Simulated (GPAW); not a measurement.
# Plasmon energy and dispersion in zincblende GaN from a straight line in q²

The valence plasmon is the main loss peak in the electron energy-loss spectrum of a nitride film, and its energy is used to map composition and density in the microscope. Its dispersion tells me how far the peak moves when the aperture admits larger momentum transfers. For zincblende GaN, the cubic polymorph rather than the common wurtzite, I have computed peak positions at five momentum transfers along one reciprocal axis. I want the long-wave plasmon energy and the dispersion coefficient, a comparison of both with the free-electron gas, and a prediction for a sixth peak kept out of the fit.

## Why a line in q²

The plasmon is a zero of the longitudinal dielectric function $\varepsilon(q,\omega)$. I start from the Lindhard function, which replaces the crystal by a uniform electron gas in the random-phase approximation. At small $q$ the electrons move only a small part of the wavelength during one plasma period, so I expand in $qv_F/\omega$:

$$\varepsilon=1-\frac{\omega_p^2}{\omega^2}\left[1+\frac35\left(\frac{qv_F}{\omega}\right)^2+\dots\right]$$

Setting this to zero, with $\omega=\omega_p$ in the small term, gives

$$\omega^2=\omega_p^2+\frac35v_F^2q^2 .$$

The square root to first order in $q^2$, with $v_F^2=2E_F/m$, is

$$E(q)=E_p+\alpha\frac{\hbar^2q^2}{m},\qquad \alpha=\frac35\frac{E_F}{E_p}.$$

For the crystal I keep the form of the law but fit its intercept $E_0$ and its slope $b=2\alpha(\hbar^2/2m_0)$.

| quantity | symbol | value | unit | origin |
| --- | --- | --- | --- | --- |
| valence s and p electrons in the cell | $N_e$ | 8 | – | from the formula |
| volume of the cell | $V$ | 22.89 | Å³ | from the cell |
| withheld momentum transfer | $q^*$ | 0.939 | 1/Å | setting of the series |

Constants: $\hbar^2/2m_0$ = 3.81 eV Å²; $e^2/4\pi\varepsilon_0$ = 14.4 eV Å.

## What the density alone gives

I count the eight s and p electrons as free and leave the filled Ga 3d shell out. Then

$$E_p=\sqrt{4\pi\,\frac{e^2}{4\pi\varepsilon_0}\,\frac{\hbar^2}{m}\,\frac{N_e}{V}}=\sqrt{\frac{4\pi\times14.4\times2\times3.81\times8}{22.89}}=21.95\ \text{eV}.$$

The units under the root are eV Å × eV Å² / Å³ = eV², as they should be. The Fermi energy is

$$E_F=\frac{\hbar^2}{2m_0}\left(\frac{3\pi^2N_e}{V}\right)^{2/3}=3.81\left(\frac{3\pi^2\times8}{22.89}\right)^{2/3}=18.09\ \text{eV},$$

and so

$$\alpha_{\rm RPA}=0.6\times\frac{18.09}{21.95}=0.494 .$$

The mode meets the electron-hole continuum near $\omega_p/v_F$:

$$q_c=\frac{E_p}{2\sqrt{E_F\,\hbar^2/2m_0}}=\frac{21.95}{2\sqrt{18.09\times3.81}}=1.32\ \text{Å}^{-1}.$$

This leaves out the recoil energy $\hbar^2q^2/2m$ at the edge of the continuum and the plasmon's own rise. Because $2\alpha_{\rm RPA}$ is nearly one, the two almost cancel.

The withheld $q^*$ lies below $q_c$, but the expansion parameter there is $0.939/1.32=0.71$. The series is no longer safely short.

## The fitted line

The peaks come from linear-response calculations on PBE bands. Each position is the centre of the peak above half height, which suits a broad peak better than its highest point.

Fitted rows; E is the centre of the peak above half height, weighted with the square of the loss, after smoothing with a Gaussian of 0.7 eV; u = q² less its mean, w = E less its mean; the sums of the last two columns are S_xx and S_xy (computed: GPAW 26.7.0, DFT, PBE, plane-wave PAW (GPAW data sets), scalar-relativistic, linear-response TDDFT, finite momentum transfer):

| q (1/Å) | width at half height (eV) | q² (1/Å²) | E (eV) | u | w | u² | u·w |
| --- | --- | --- | --- | --- | --- | --- | --- |
| 0.134 | 6.2 | 0.0180 | 21.08 | −0.21956 | −0.564 | 0.04821 | 0.12383 |
| 0.268 | 6.8 | 0.0718 | 21.25 | −0.16576 | −0.394 | 0.02748 | 0.06531 |
| 0.402 | 7.6 | 0.1616 | 21.52 | −0.07596 | −0.124 | 0.00577 | 0.00942 |
| 0.537 | 8.2 | 0.2884 | 21.80 | 0.05084 | 0.156 | 0.00258 | 0.00793 |
| 0.805 | 11.0 | 0.6480 | 22.57 | 0.41044 | 0.926 | 0.16846 | 0.38007 |
| sum |  | 1.1878 | 108.22 |  |  | 0.25250 | 0.58656 |
| mean |  | 0.23756 | 21.644 |  |  |  |  |

The slope is

$$b=\frac{S_{xy}}{S_{xx}}=\frac{0.58656}{0.25250}=2.32\ \text{eV Å}^2,$$

and the intercept is

$$E_0=\bar Y-b\bar X=21.644-2.32\times0.23756=21.093\ \text{eV}.$$

The dispersion coefficient follows from the slope:

$$\alpha=\frac{2.32}{2\times3.81}=0.304 .$$

Residuals of the line, E less (intercept + slope × q²) (arithmetic):

| q² | E | line | residual |
| --- | --- | --- | --- |
| 0.0180 | 21.08 | 21.135 | −0.055 |
| 0.0718 | 21.25 | 21.260 | −0.010 |
| 0.1616 | 21.52 | 21.468 | 0.052 |
| 0.2884 | 21.80 | 21.762 | 0.038 |
| 0.6480 | 22.57 | 22.596 | −0.026 |

The root of the summed squared residuals over $n-2=3$ gives a scatter $s=0.051$ eV. The residuals have a pattern: both ends lie below the line and the middle mostly above it, so the points bend slightly downward.

## The withheld peak

With $X^*=0.939^2=0.8817$ Å⁻², the fitted line gives

$$E^*=21.093+2.32\times0.8817=23.14\ \text{eV}.$$

To test the free-electron dispersion separately, I keep the fitted intercept and use the free-electron slope:

$$E^*_{\rm RPA}=21.093+2\times0.494\times3.81\times0.8817=24.41\ \text{eV}.$$

This point lies beyond the last fitted row, so the standard error of a prediction grows with its distance from the mean:

$$\sigma_{\rm pred}=0.051\sqrt{1+\frac15+\frac{(0.8817-0.23756)^2}{0.25250}}=0.086\ \text{eV}.$$

The calculations are deterministic, so I use this as a yardstick for misfit and not as a probability.

| step | symbol | value | unit |
| --- | --- | --- | --- |
| slope | $b$ | 2.32 | eV Å² |
| long-wave plasmon energy, the intercept | $E_0$ | 21.093 | eV |
| scatter about the line | $s$ | 0.051 | eV |
| dispersion coefficient | $\alpha$ | 0.304 | – |
| free-electron plasmon energy | $E_p$ | 21.95 | eV |
| free-electron Fermi energy | $E_F$ | 18.09 | eV |
| free-electron dispersion coefficient | $\alpha_{\rm RPA}$ | 0.494 | – |
| estimate of the cutoff wavevector | $q_c$ | 1.32 | 1/Å |
| q² of the withheld row | $X^*$ | 0.8817 | 1/Å² |
| predicted peak, fitted line | $E^*$ | 23.14 | eV |
| predicted peak, fitted intercept with the free-electron slope | $E^*_{\rm RPA}$ | 24.41 | eV |
| standard error of a prediction at the withheld row | $\sigma_{\rm pred}$ | 0.086 | eV |

| quantity | estimate | reference | unit | estimate less reference |
| --- | --- | --- | --- | --- |
| peak at the withheld q, fitted line | 23.14 | 23.36 (a) | eV | −0.22 |
| the same, free-electron slope | 24.41 | 23.36 (a) | eV | +1.1 |
| free-electron plasmon energy, against the intercept | 21.95 | 21.09 (b) | eV | +0.86 (+4.1 %) |
| free-electron α, against the fitted one | 0.494 | 0.304 (b) | – | +0.190 (+62 %) |

(a) Full calculation of the withheld momentum transfer, by GPAW 26.7.0, DFT, PBE, plane-wave PAW (GPAW data sets), scalar-relativistic, linear-response TDDFT, finite momentum transfer.

(b) The fit above.

## What the misses say about GaN

The fitted line puts the withheld peak 0.22 eV too low. That is more than twice the yardstick, and about twice the uncertainty of a tenth of an eV or so in the centre of a broad peak. The downward bend of the residuals cannot be the cause: continued as a single negative $q^4$ term, it would lower the prediction and enlarge the miss. From the last fitted row to the withheld one the computed peak rises by 0.79 eV, the line by only 0.54 eV. My conjecture is that interband structure under the peak changes its weight with $q$ and shifts the centre. With a width of 11.0 eV at the last fitted row, a small change of shape is enough.

The free-electron plasmon energy is only 4.1% above the intercept, but I read this as a partial cancellation. Let a fraction $f$ of the valence electrons' oscillator strength lie at a mean gap $\hbar\omega_g$, and let the rest, in transitions well above the peak, act as a constant background $\varepsilon_b$:

$$\varepsilon=\varepsilon_b-\frac{f\omega_p^2}{\omega^2-\omega_g^2}=0\quad\Rightarrow\quad\omega^2=\omega_g^2+\frac{f}{\varepsilon_b}\,\omega_p^2 .$$

The gap raises the plasmon; the strength moved to higher transitions lowers it, since $f<1$ and $\varepsilon_b>1$. A mean gap of roughly 10 eV, a plausible size for a wide-gap semiconductor, would raise it by about 2 eV. A ratio $f/\varepsilon_b$ of roughly 0.7 would then be needed to reach the intercept. The Ga 3d shell has no part in this: the full calculation keeps it in the frozen core and fills only the four bands of the eight s and p electrons.

The dispersion coefficient is where the free-electron picture fails: its value is 62% above the fitted one, and its slope puts the withheld peak 1.1 eV too high. Independent errors of a tenth of an eV in the peak centres would typically change the fitted $\alpha$ by only about 0.03. A different electron count cannot repair it either. Since $E_F\propto n^{2/3}$ and $E_p\propto n^{1/2}$, $\alpha$ varies as $n^{1/6}$, and the density would have to fall to about a twentieth. Both coefficients rest on the random-phase approximation, so an exchange-correlation kernel missing from the response does not explain the difference. What remains is the crystal itself: its band structure and its local fields, which also shape the broad peak whose centre I fit.

The widths point the same way. The peak is already 6.2 eV wide at the smallest $q$, far below $q_c$, where the free-electron plasmon would be undamped. The plasmon of zincblende GaN decays into interband transitions from the start. Within this model, with the 3d shell frozen, I would trust the electron count for the plasmon energy to several per cent, and the fitted line for the peak position to a few tenths of an eV just beyond its range. In the real crystal the 3d shell responds too, so the comparison does not vouch for the same accuracy against a measured spectrum. I would not take the dispersion from the free-electron gas.

Wall times in the study that this comes from, which may hold more runs than are used here (GPAW, PBE, GaN, 2 atoms, cutoff 500 eV), all on 1 thread of Arm Neoverse V1, shared host:

| run | k-mesh | local-field cutoff | wall time |
| --- | --- | --- | --- |
| SCF | 10×10×10 | – | 6.9 s |
| states at fixed density | 18×18×18 | – | 79 s |
| loss spectrum | 18×18×18 | 60 eV | 2.1 min |

Each time is that of one step. Some steps read the files of earlier runs, which need not all be listed here.

[Starting structures of one or more of these runs were taken from the Materials Project.]
